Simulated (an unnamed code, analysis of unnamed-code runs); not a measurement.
# V_H in MgH2 (P4_2/mnm), charge 0

Wanted: the geometry of V_H at charge 0 in MgH2 (P4_2/mnm), and the states that it brings. We take a cell of 72 host atoms with 1 H taken out.

Program: the unnamed code. Level of theory: plane-wave PAW DFT, r2SCAN; relaxation and single points of a defect supercell. Results are calculated unless marked as measured.

## 1. The starting structure

The cell holds 71 atoms: 24 Mg and 47 H. Cell: a = 8.970 Å, b = 8.970 Å, c = 8.990 Å, α = 90.0°, β = 90.0°, γ = 90.0°. It derives from MgH2 (space group P4_2/mnm). Nearest the centre at fractional (0.402, 0.598, 0.500): Mg25 at 1.93 Å, Mg67 at 1.94 Å, Mg61 at 1.94 Å, H47 at 2.48 Å, H34 at 2.74 Å, H32 at 2.74 Å, H27 at 2.74 Å, H28 at 2.74 Å.

Structure file:

```xyz
71
Lattice="8.9700 0.0000 0.0000 0.0000 8.9700 0.0000 0.0000 0.0000 8.9896" Properties=species:S:1:pos:R:3 pbc="T T T"
Mg    2.2425    2.2425    1.4983
Mg    0.0000    0.0000    0.0000
H     3.1188    3.1188    0.0000
H     3.6087    0.8763    1.4983
H     1.3662    1.3662    0.0000
H     0.8763    3.6087    1.4983
Mg    2.2425    2.2425    4.4948
Mg    0.0000    0.0000    2.9965
H     3.1188    3.1188    2.9965
H     3.6087    0.8763    4.4948
H     1.3662    1.3662    2.9965
H     0.8763    3.6087    4.4948
Mg    2.2425    2.2425    7.4914
Mg    0.0000    0.0000    5.9931
H     3.1188    3.1188    5.9931
H     3.6087    0.8763    7.4914
H     1.3662    1.3662    5.9931
H     0.8763    3.6087    7.4914
Mg    2.2425    6.7275    1.4983
Mg    0.0000    4.4850    0.0000
H     3.1188    7.6038    0.0000
H     3.6087    5.3613    1.4983
H     1.3662    5.8512    0.0000
H     0.8763    8.0937    1.4983
Mg    2.2425    6.7275    4.4948
Mg    0.0000    4.4850    2.9965
H     3.1188    7.6038    2.9965
H     1.3662    5.8512    2.9965
H     0.8763    8.0937    4.4948
Mg    2.2425    6.7275    7.4914
Mg    0.0000    4.4850    5.9931
H     3.1188    7.6038    5.9931
H     3.6087    5.3613    7.4914
H     1.3662    5.8512    5.9931
H     0.8763    8.0937    7.4914
Mg    6.7275    2.2425    1.4983
Mg    4.4850    0.0000    0.0000
H     7.6038    3.1188    0.0000
H     8.0937    0.8763    1.4983
H     5.8512    1.3662    0.0000
H     5.3613    3.6087    1.4983
Mg    6.7275    2.2425    4.4948
Mg    4.4850    0.0000    2.9965
H     7.6038    3.1188    2.9965
H     8.0937    0.8763    4.4948
H     5.8512    1.3662    2.9965
H     5.3613    3.6087    4.4948
Mg    6.7275    2.2425    7.4914
Mg    4.4850    0.0000    5.9931
H     7.6038    3.1188    5.9931
H     8.0937    0.8763    7.4914
H     5.8512    1.3662    5.9931
H     5.3613    3.6087    7.4914
Mg    6.7275    6.7275    1.4983
Mg    4.4850    4.4850    0.0000
H     7.6038    7.6038    0.0000
H     8.0937    5.3613    1.4983
H     5.8512    5.8512    0.0000
H     5.3613    8.0937    1.4983
Mg    6.7275    6.7275    4.4948
Mg    4.4850    4.4850    2.9965
H     7.6038    7.6038    2.9965
H     8.0937    5.3613    4.4948
H     5.8512    5.8512    2.9965
H     5.3613    8.0937    4.4948
Mg    6.7275    6.7275    7.4914
Mg    4.4850    4.4850    5.9931
H     7.6038    7.6038    5.9931
H     8.0937    5.3613    7.4914
H     5.8512    5.8512    5.9931
H     5.3613    8.0937    7.4914
```

The host's dielectric constants go in as inputs: (4.16, 4.16, 4.21) for the electrons alone, (11.89, 11.89, 8.50) with the ions, from a response run on this crystal (DFPT, PBEsol) at that run's own cell.

The cell's shortest repeat is 9.0 Å.

The total moment is held at 1 μB.

## 2. Relaxation, r2SCAN

Random displacements of about 0.05 Å break the site symmetry at the start, so that the relaxation can reach a distorted minimum if there is one. Forces are taken at the zone centre alone. The electron count is odd, so at least one spin is unpaired; this run locks the moment at 1 μB.

q0_M1.relax_smeared/input.yaml

```yaml
crystal:
  lattice:
    - [4.48500494, 0.0, 0.0]
    - [0.0, 4.48500494, 0.0]
    - [0.0, 0.0, 2.99654123]
  atoms:
    - { symbol: Mg, position: [0.5, 0.5, 0.5] }
    - { symbol: Mg, position: [0.0, 0.0, 0.0] }
    - { symbol: H, position: [0.69539218, 0.69539218, 0.0] }
    - { symbol: H, position: [0.80460782, 0.19539218, 0.5] }
    - { symbol: H, position: [0.30460782, 0.30460782, 0.0] }
    - { symbol: H, position: [0.19539218, 0.80460782, 0.5] }
  supercell: [2, 2, 3]
  defects: [{ vacancy: 27 }]
basis:
  ecutwfc: 500
  xc_grid: 2
hamiltonian:
  xc: r2scan
kpoints:
  mp_grid: { grid: [1, 1, 1] }
magnetization:
  spin_polarized: true
  initial_magnetization: 1
  spin_locking: { lock_magnetization: hard }
scf:
  occupations: { method: fermi_dirac, width: 0.01 }
  max_iter: 100
output:
  forces: true
  charged_corrections: { epsilon: [4.16, 4.16, 4.21], static_epsilon: [11.89, 11.89, 8.5] }
relax:
  f_tol: 0.01
  max_steps: 80
  random_displacement: { amplitude: 0.05, seed: 7 }
checkpoint:
  write: "../q0_M1.relax_smeared.run"
  compress: false
  write_wavefunctions: true
  write_every: 100000
```

On the command line:

```
$ dft run input.yaml --threads 4 --pin off --max-ram 7536MiB --backend cpu --events-out ev --progress --plain --runs-dir out
```

Numbers of over 12 decimals in the logs are rounded to 6 here.

Log:

```text
[... repeated set-up lines and file paths are left out, and long positions are rounded to six places ...]
Warning: This run holds its total moment fixed (magnetization.spin_locking.lock_magnetization: hard) and mixes its density by anderson or broyden (scf.mixing.algorithm, typed or taken by auto). [...]
Engine: dft, x86_64-unknown-linux-gnu
Pseudopotentials: kind: paw
Pseudopotential: Mg, paw, valence charge 10, recommended cutoff 500 eV (meta_gga), Mg.paw
Pseudopotential: H, paw, valence charge 1, recommended cutoff 500 eV (meta_gga), H.paw
Functional definition: r2SCAN
  parameter k0 = 0.174
  parameter k1 = 0.065
  parameter a1 = 4.9479
  exchange = r2scan_x(k0 = k0, k1 = k1, a1 = a1)
  correlation = r2scan_c
Crystal: 71 atoms, lattice volume = 723.315 Å³
Basis set: ecut = 500 eV, 18333 PW (Γ), exchange–correlation on 144×144×144 points (8 copies of the dense FFT grid, shifted against one another)
Bands: 215, of which v1, the nominal top of the filled ones, is band 144 counted from 1 (143 counted from 0)
Symmetry: 1 space group operations
k-points: 1
Non-local potential: Mg, projectors of the file, l = 0: 3, l = 1: 2, l = 2: 1
Non-local potential: H, projectors of the file, l = 0: 2, l = 1: 1
PAW form: soft (Blöchl's): semilocal exchange-correlation on the pseudo side does not see the compensation charge
PAW frozen core: Mg, regenerated for the run's functional (the file was generated under x = pbe(κ = 0.804, μ = 0.219515), c = pbe(β = 0.066725))
PAW one-centre angular grid: Mg, 302 points (default); XC on 224 Gauss nodes
PAW one-centre angular grid: H, 302 points (default); XC on 160 Gauss nodes
Initial density: superposition of atomic densities (chi_scale 0.1, normalization cell, long waves kept (reshape's long-wave potential 0.02 eV rms))
Starting moments: Σ|m| = 1 μB on 71 of 71 sites
Initial wavefunctions: pseudopotential atomic-orbital guess
Functional: x = r2scan, c = r2scan; τ floored in thin density (d = 2e-4 eV/Å³)
SCF iter   1: F=—  HF=-47005.748153 eV  |F-HF|=—  |Δ(HF+E_count)|=         —  Δρ=4.06e-2 (↑4.03e-2 ↓4.06e-2)  dr2=4.29e1  dr2_τ=6.57e-2  dr2_m=5.15e-2  M=1.000 μB ∫|m|=1.040 μB  β_m=1.20  ethr=3.10e-3  ⟨swp⟩=6.0  Hψ=1709  notcnv=0  defer=32
preconditioner: auto → Resta (q_TF=auto, 2.339 Å⁻¹)  ε∞=2.4  [insulator: Δε(μ)=1.535 eV  Ē_g=11.301 eV  σ=0.010 eV  W_gap=1.00  n_scr=170 (ndim 8)  ℏωp=13.5 eV  f_vac=0.000  D(μ)=0.00/eV (n_scr^D=0)  ε∞_Penn≈2.4]
spin=Collinear: Resta preconditioning applied to the charge; magnetization (m = ρ↑ − ρ↓) channel mixes plain (no charge-response kernel on spin).
SCF iter   2: F=—  HF=-47003.043894 eV  |F-HF|=—  |Δ(HF+E_count)|=    2.70e0  Δρ=2.88e-2 (↑2.87e-2 ↓2.88e-2)  dr2=2.26e1  dr2_τ=7.64e-2  dr2_m=1.03e-3  M=1.000 μB ∫|m|=1.107 μB  β_m=1.20  ethr=3.10e-3  ⟨swp⟩=2.0  Hψ=505  notcnv=0  defer=135  κ⁻¹=1.0e0(r=1)
SCF iter   3: F=—  HF=-46999.024300 eV  |F-HF|=—  |Δ(HF+E_count)|=    4.02e0  Δρ=5.21e-3 (↑4.63e-3 ↓5.21e-3)  dr2=2.31e-1  dr2_τ=1.36e-2  dr2_m=6.49e-3  M=1.000 μB ∫|m|=1.152 μB  β_m=1.20  ethr=3.10e-3  ⟨swp⟩=4.5  Hψ=507  notcnv=0  defer=136  κ⁻¹=4.0e-3(r=2)
SCF iter   4: F=—  HF=-46999.214506 eV  |F-HF|=—  |Δ(HF+E_count)|=   1.90e-1  Δρ=3.33e-3 (↑3.33e-3 ↓3.25e-3)  dr2=1.21e-1  dr2_τ=4.81e-3  dr2_m=4.80e-4  M=1.000 μB ∫|m|=1.109 μB  β_m=1.20  ethr=8.04e-5  ⟨swp⟩=4.0  Hψ=502  notcnv=0  defer=135  κ⁻¹=1.1e-3(r=3)
SCF iter   5: F=—  HF=-46999.344016 eV  |F-HF|=—  |Δ(HF+E_count)|=   1.30e-1  Δρ=1.10e-3 (↑1.10e-3 ↓1.09e-3)  dr2=1.34e-2  dr2_τ=3.95e-4  dr2_m=7.22e-4  M=1.000 μB ∫|m|=1.088 μB  β_m=1.20  ethr=4.20e-5  ⟨swp⟩=4.5  Hψ=506  notcnv=0  defer=135  κ⁻¹=4.6e-4(r=4)
SCF iter   6: F=—  HF=-46999.361590 eV  |F-HF|=—  |Δ(HF+E_count)|=   1.76e-2  Δρ=2.41e-4 (↑2.22e-4 ↓2.41e-4)  dr2=8.03e-4  dr2_τ=1.11e-5  dr2_m=1.90e-5  M=1.000 μB ∫|m|=1.089 μB  β_m=1.20  ethr=4.67e-6  ⟨swp⟩=2.5  Hψ=502  notcnv=0  defer=135  κ⁻¹=3.4e-5(r=5)
SCF iter   7: F=—  HF=-46999.362104 eV  |F-HF|=—  |Δ(HF+E_count)|=   5.15e-4  Δρ=1.12e-4 (↑1.12e-4 ↓1.04e-4)  dr2=2.03e-4  dr2_τ=2.67e-6  dr2_m=1.99e-6  M=1.000 μB ∫|m|=1.092 μB  β_m=1.20  ethr=2.80e-7  ⟨swp⟩=2.5  Hψ=611  notcnv=0  defer=135  κ⁻¹=6.1e-6(r=6)
SCF iter   8: F=—  HF=-46999.362186 eV  |F-HF|=—  |Δ(HF+E_count)|=   8.18e-5  Δρ=4.10e-5 (↑3.95e-5 ↓4.10e-5)  dr2=2.94e-5  dr2_τ=6.49e-7  dr2_m=6.22e-7  M=1.000 μB ∫|m|=1.092 μB  β_m=1.20  ethr=7.08e-8  ⟨swp⟩=2.0  Hψ=583  notcnv=0  defer=135  κ⁻¹=8.7e-7(r=7)
SCF iter   9: F=—  HF=-46999.362227 eV  |F-HF|=—  |Δ(HF+E_count)|=   4.08e-5  Δρ=2.39e-5 (↑2.30e-5 ↓2.39e-5)  dr2=1.05e-5  dr2_τ=1.64e-7  dr2_m=4.35e-8  M=1.000 μB ∫|m|=1.092 μB  β_m=1.20  ethr=1.02e-8  ⟨swp⟩=3.0  Hψ=631  notcnv=0  defer=135  κ⁻¹=1.3e-7(r=8)
SCF iter  10: F=—  HF=-46999.362237 eV  |F-HF|=—  |Δ(HF+E_count)|=   9.81e-6  Δρ=8.49e-6 (↑8.14e-6 ↓8.49e-6)  dr2=1.31e-6  dr2_τ=1.69e-8  dr2_m=8.21e-8  M=1.000 μB ∫|m|=1.091 μB  β_m=1.20  ethr=8.71e-10  ⟨swp⟩=2.0  Hψ=1216  notcnv=0  κ⁻¹=4.3e-8(r=8)
SCF iter  11: F=—  HF=-46999.362237 eV  |F-HF|=—  |Δ(HF+E_count)|=   5.17e-7  Δρ=3.11e-6 (↑2.87e-6 ↓3.11e-6)  dr2=2.04e-7  dr2_τ=1.25e-9  dr2_m=8.46e-9  M=1.000 μB ∫|m|=1.092 μB  β_m=1.20  ethr=4.56e-10  ⟨swp⟩=4.0  Hψ=871  notcnv=0  κ⁻¹=1.8e-6(r=8)
SCF iter  12: F=-46999.362237 eV  HF=-46999.362237 eV  |F-HF|=5.92e-8  |Δ(HF+E_count)|=   1.91e-8  Δρ=1.85e-6 (↑1.85e-6 ↓1.75e-6)  dr2=6.16e-8  dr2_τ=7.35e-10  dr2_m=6.47e-10  M=1.000 μB ∫|m|=1.092 μB  ethr=7.09e-11  ⟨swp⟩=3.0  Hψ=757  notcnv=0
SCF 1 converged in 12 iterations: F = -46999.362237 eV  dr2 = 6.16e-8
  greatest PAW one-centre occupation: 1.000 electrons in one spin orbital (limit 2), on the Mg atom at site 66 (counted from 0), in its partial waves of l = 0
relax step   1: F+E_penalty+E_count = -46999.36223729 eV  Δ(F+E_penalty+E_count) = +0.000e0 eV  max|allowed force component| = 6.308e-1 eV/Å  Δτ_max = 0.0000 Å  (12 SCF iters, dr2 threshold 2.50e-6 eV, accepted)
[... the SCF cycles and remarks between the steps are left out from here to the last step ...]
relax step   2: F+E_penalty+E_count = -46999.47504620 eV  Δ(F+E_penalty+E_count) = -1.128e-1 eV  max|allowed force component| = 5.000e-1 eV/Å  Δτ_max = 0.1494 Å  (9 SCF iters, dr2 threshold 2.49e-5 eV, accepted)
relax step   3: F+E_penalty+E_count = -46999.83599469 eV  Δ(F+E_penalty+E_count) = -3.609e-1 eV  max|allowed force component| = 2.121e-2 eV/Å  Δτ_max = 0.0894 Å  (8 SCF iters, dr2 threshold 1.56e-5 eV, accepted)
relax step   4: F+E_penalty+E_count = -46999.83599488 eV  Δ(F+E_penalty+E_count) = -1.979e-7 eV  max|allowed force component| = 2.129e-2 eV/Å  Δτ_max = 0.0000 Å  (5 SCF iters, accepted)
SCF iter   1: F=—  HF=-46999.834643 eV  |F-HF|=—  |Δ(HF+E_count)|=         —  Δρ=2.86e-4 (↑2.86e-4 ↓2.83e-4)  dr2=1.71e-3  dr2_τ=4.01e-4  dr2_m=2.12e-6  M=1.000 μB ∫|m|=1.090 μB  β_m=1.20  ethr=7.16e-6  ⟨swp⟩=5.5  Hψ=1023  notcnv=0  defer=132
SCF iter   2: F=—  HF=-46999.836924 eV  |F-HF|=—  |Δ(HF+E_count)|=   2.28e-3  Δρ=2.06e-4 (↑2.04e-4 ↓2.06e-4)  dr2=9.47e-4  dr2_τ=2.07e-6  dr2_m=1.10e-7  M=1.000 μB ∫|m|=1.090 μB  β_m=1.20  ethr=5.94e-7  ⟨swp⟩=2.0  Hψ=792  notcnv=0  defer=132  κ⁻¹=1.0e0(r=1)
SCF iter   3: F=—  HF=-46999.836826 eV  |F-HF|=—  |Δ(HF+E_count)|=   9.89e-5  Δρ=7.53e-5 (↑7.53e-5 ↓7.27e-5)  dr2=1.34e-4  dr2_τ=3.28e-7  dr2_m=2.29e-7  M=1.000 μB ∫|m|=1.090 μB  β_m=1.20  ethr=3.30e-7  ⟨swp⟩=2.0  Hψ=369  notcnv=0  defer=132  κ⁻¹=3.3e-1(r=2)
SCF iter   4: F=—  HF=-46999.836814 eV  |F-HF|=—  |Δ(HF+E_count)|=   1.19e-5  Δρ=1.63e-5 (↑1.63e-5 ↓1.43e-5)  dr2=7.43e-6  dr2_τ=2.22e-8  dr2_m=4.82e-8  M=1.000 μB ∫|m|=1.090 μB  β_m=1.20  ethr=4.65e-8  ⟨swp⟩=2.0  Hψ=390  notcnv=0  defer=132  κ⁻¹=2.7e-3(r=3)
SCF iter   5: F=—  HF=-46999.837188 eV  |F-HF|=—  |Δ(HF+E_count)|=   3.74e-4  Δρ=1.04e-5 (↑6.93e-6 ↓1.04e-5)  dr2=1.54e-6  dr2_τ=7.66e-9  dr2_m=8.01e-8  M=1.000 μB ∫|m|=1.090 μB  β_m=1.20  ethr=2.59e-9  ⟨swp⟩=2.0  Hψ=383  notcnv=0  defer=132  κ⁻¹=1.6e-3(r=4)
SCF iter   6: F=—  HF=-46999.837188 eV  |F-HF|=—  |Δ(HF+E_count)|=   6.92e-7  Δρ=3.44e-6 (↑3.44e-6 ↓2.88e-6)  dr2=1.39e-7  dr2_τ=1.33e-9  dr2_m=4.74e-9  M=1.000 μB ∫|m|=1.090 μB  β_m=1.20  ethr=5.37e-10  ⟨swp⟩=2.0  Hψ=392  notcnv=0  defer=132  κ⁻¹=1.7e-4(r=5)
SCF iter   7: F=-46999.837189 eV  HF=-46999.837189 eV  |F-HF|=4.17e-8  |Δ(HF+E_count)|=   1.35e-7  Δρ=1.55e-6 (↑1.48e-6 ↓1.55e-6)  dr2=4.79e-8  dr2_τ=3.47e-10  dr2_m=1.67e-10  M=1.000 μB ∫|m|=1.090 μB  ethr=3.48e-11  ⟨swp⟩=3.5  Hψ=965  notcnv=0
SCF 5 converged in 7 iterations: F = -46999.837189 eV  dr2 = 4.79e-8
relax step   5: F+E_penalty+E_count = -46999.83718855 eV  Δ(F+E_penalty+E_count) = -1.194e-3 eV  max|allowed force component| = 2.696e-3 eV/Å  Δτ_max = 0.0088 Å  (7 SCF iters, accepted)
NSCF: frozen V_eff on 1 k-points
the search or the solves at the SCF's close seem to have found levels that the self-consistency loop had missed (the run counts 1). By its estimate they hold under 1e-12 electrons; where the run keeps them, the occupations were computed again with them
iter 1 solved again at ethr=1.67e-11 eV; its pass at ethr=3.10e-3 eV (dr2=4.79e-8 eV) is discarded
SCF iter   1: F=—  HF=-46999.837189 eV  |F-HF|=—  |Δ(HF+E_count)|=         —  Δρ=1.55e-6 (↑1.48e-6 ↓1.55e-6)  dr2=4.79e-8  dr2_τ=3.47e-10  dr2_m=1.67e-10  M=1.000 μB ∫|m|=1.090 μB  β_m=1.20  ethr=1.67e-11  ⟨swp⟩=1.0  Hψ=1200  notcnv=0
SCF iter   2: F=-46999.837189 eV  HF=-46999.837189 eV  |F-HF|=2.64e-8  |Δ(HF+E_count)|=   2.15e-8  Δρ=1.13e-6 (↑1.13e-6 ↓1.11e-6)  dr2=2.67e-8  dr2_τ=1.80e-10  dr2_m=7.23e-12  M=1.000 μB ∫|m|=1.090 μB  ethr=1.67e-11  ⟨swp⟩=2.5  Hψ=726  notcnv=0
SCF 6 converged in 2 iterations: F = -46999.837189 eV  dr2 = 2.67e-8
NSCF: frozen V_eff on 1 k-points
the band table was solved once a step of the walk had ended and its energy, with any forces and stress, was formed, with the checks that follow a solve (1433 applications of the Hamiltonian). They found nothing against the state; [...]
SCF converged after 2 iterations
Stability not checked: this state was not tested for a lower state beside it, because the mixer in use, unlike msr1, does not test its closes by its own steps (another_mixer; see scf.mixing.algorithm and scf.lower_state_search)
Magnetization: 1.0000 μB (144.0000 up, 143.0000 down)
Absolute magnetization: 1.0893 μB (∫|ρ↑−ρ↓|, with the PAW one-centre terms)
Spin contamination: 0.0025 ħ² per cell (⟨S²⟩ above its minimum at these occupations)
Per-site moments (μB) at R_I (Å): [(0.000875702, 0.797599), (0.000341063, 0.796411), (0.00184106, 0.799440), [... 68 left out ...]
Free energy (F): -46999.837189 eV
Harris-Foulkes:  -46999.837189 eV  (|F-HF|=2.64e-8)
Internal energy: -46999.837189 eV  (E = F + TS)
E sigma→0 (E₀):  -46999.837189 eV
Fermi energy:    4.892123 (↑ 5.472579, ↓ 3.464482) eV
--- Per-component energies (eV) ---
  E_band       = -9357.107179
  E_kinetic    = 2490.610048
  E_local      = -41328.433864  (includes V_loc(G=0)·N_el)
  E_nonlocal   = 2360.583487
  E_hartree    = 14833.184658
  E_xc         = -1099.246522
  E_vxc        = -1561.219442  (∫ρ·V_xc dr)
  E_paw        = -7133.970936  (= ΣΔE_a)
  E_vpaw       = -1069.896933  (= ΣTr[D̂ρ^β])
  E_aug_tail   = -0.022585  (compensation charges beyond the density's cutoff)
  E_vtau       = 84.902914  (kinetic-family band-sum trace: ∫τ·v_τ [+ j·A + Jᵃ·Aᵃ] dr)
  E_ewald      = -17121.912478
  E_core_change = -0.628996  (= ΣΔE_core)
  E_smearing   = -0.000000  (= −TS)
  E_closure    = -0.000000  (closes the sum)
  Σ components = -46999.837189   (vs F -46999.837189, Δ=0.00e0)
--- Forces (eV/Å), atoms counted from 1 ---
  atom   1  Mg     0.00095486     0.00055083     0.00073975
  atom   2  Mg     0.00012065     0.00032536     0.00036179
  [... 12 atoms left out ...]
  atom  15  H     -0.00036491    -0.00173036     0.00086275
  [... 9 atoms left out ...]
  atom  25  Mg     0.00240446    -0.00251148    -0.00035015
  [... 1 atom left out ...]
  atom  27  H     -0.00009945     0.00122270    -0.00101864
  atom  28  H     -0.00123815     0.00014019    -0.00091250
  [... 3 atoms left out ...]
  atom  32  H     -0.00053973     0.00120268     0.00053934
  [... 1 atom left out ...]
  atom  34  H     -0.00073496     0.00038879     0.00048131
  [... 12 atoms left out ...]
  atom  47  H      0.00178800    -0.00207470     0.00019257
  [... 13 atoms left out ...]
  atom  61  Mg    -0.00142893     0.00170474     0.00268071
  [... 2 atoms left out ...]
  atom  64  H      0.00136032     0.00074119    -0.00046869
  [... 2 atoms left out ...]
  atom  67  Mg    -0.00139226     0.00100603    -0.00259669
  [... 4 atoms left out ...]
  max |Σ_I F_I| component: 1.17e-2 eV/Å
--- Band table (eV) ---
  k-point 0 ↑: bands = ["-74.7071", "-74.6686", "-74.6675", "-74.6425", [... 207 left out ...] "14.4897", "14.4909", "14.5196", "14.5259"]
  k-point 0 ↓: bands = ["-74.6930", "-74.6535", "-74.6525", "-74.6403", [... 207 left out ...] "14.5061", "14.5167", "14.5353", "14.5636"]
--- Relaxed structure (5 steps of the walk, 5 accepted, 0 SCFs on fresh bases) ---
  F+E_penalty+E_count = -46999.83718855 eV   max|allowed force component| = 2.696e-3 eV/Å
  atoms:
    - { symbol: Mg, position: [0.249809, 0.249097, 0.166479] }
    - { symbol: Mg, position: [0.000734, -0.000899, -6.0360937624305764e-5] }
    [... 12 atoms left out ...]
    - { symbol: H, position: [0.346994, 0.347936, 0.667170] }
    [... 9 atoms left out ...]
    - { symbol: Mg, position: [0.250388, 0.749454, 0.499965] }
    [... 1 atom left out ...]
    - { symbol: H, position: [0.348712, 0.846382, 0.333669] }
    - { symbol: H, position: [0.153464, 0.651133, 0.333664] }
    [... 3 atoms left out ...]
    - { symbol: H, position: [0.348737, 0.846372, 0.666258] }
    [... 1 atom left out ...]
    - { symbol: H, position: [0.153415, 0.651168, 0.666273] }
    [... 12 atoms left out ...]
    - { symbol: H, position: [0.596197, 0.403690, 0.499940] }
    [... 13 atoms left out ...]
    - { symbol: Mg, position: [0.500372, 0.499491, 0.331582] }
    [... 2 atoms left out ...]
    - { symbol: H, position: [0.651934, 0.652844, 0.332706] }
    [... 2 atoms left out ...]
    - { symbol: Mg, position: [0.500351, 0.499520, 0.668275] }
    [... 4 atoms left out ...]
```

Run time: 37 s. Hardware: 4 threads of AMD EPYC 9R45, shared host; peak memory 1.8 GiB; 2.3 min of CPU time.

Relaxation path:

| step | energy less that of the first step (eV) | largest force component (eV/Å) |
| --- | --- | --- |
| 1 | 0.0000 | 0.6308 |
| 2 | -0.1128 | 0.5000 |
| 3 | -0.4738 | 0.0212 |
| 4 | -0.4738 | 0.0213 |
| 5 | -0.4750 | 0.0027 |

The atoms that moved most (Å, from the sites as typed, ahead of the random displacement, the mean shift of all atoms taken out):

| atom | dx | dy | dz | length |
| --- | --- | --- | --- | --- |
| H47 | -0.016 | 0.016 | 0.000 | 0.023 |
| H65 | 0.007 | 0.017 | 0.000 | 0.019 |
| H12 | -0.017 | -0.007 | 0.000 | 0.019 |
| Mg61 | 0.001 | -0.001 | -0.015 | 0.015 |
| Mg67 | 0.001 | -0.001 | 0.015 | 0.015 |
| Mg7 | 0.000 | 0.013 | 0.000 | 0.013 |
| Mg60 | -0.013 | 0.000 | 0.000 | 0.013 |
| H22 | 0.003 | -0.003 | -0.011 | 0.012 |

The largest force component ends at 0.0027 eV/Å, within the tolerance of 0.01 eV/Å. The energy fell by 0.47 eV, counted from the randomly displaced start.

The atoms nearest to the centre after the run:

| atom | distance (Å) |
| --- | --- |
| Mg25 | 1.926 |
| Mg67 | 1.959 |
| Mg61 | 1.960 |
| H47 | 2.460 |
| H32 | 2.728 |
| H27 | 2.728 |
| H28 | 2.729 |
| H34 | 2.729 |
| H70 | 2.742 |
| H64 | 2.742 |
| H15 | 2.743 |
| H9 | 2.743 |

(Part 1 of 2 ends here.)

[Logs are printed without paths, hosts, clocks, repeated set-up lines and the standing remarks that a program may print on its own settings, such as how far it seeks lower states.]

[Hosts, paths, dates, database ids (printed as entryN), source tags and the programs' standing remarks are cut or masked in the printed files.]

[A defect's name tells the site on which it was built; relaxed atoms can leave that site.]

[For some hosts the program warned that the k-mesh of the response run may be too coarse for force constants and the static dielectric constant; such warnings are not shown here.]
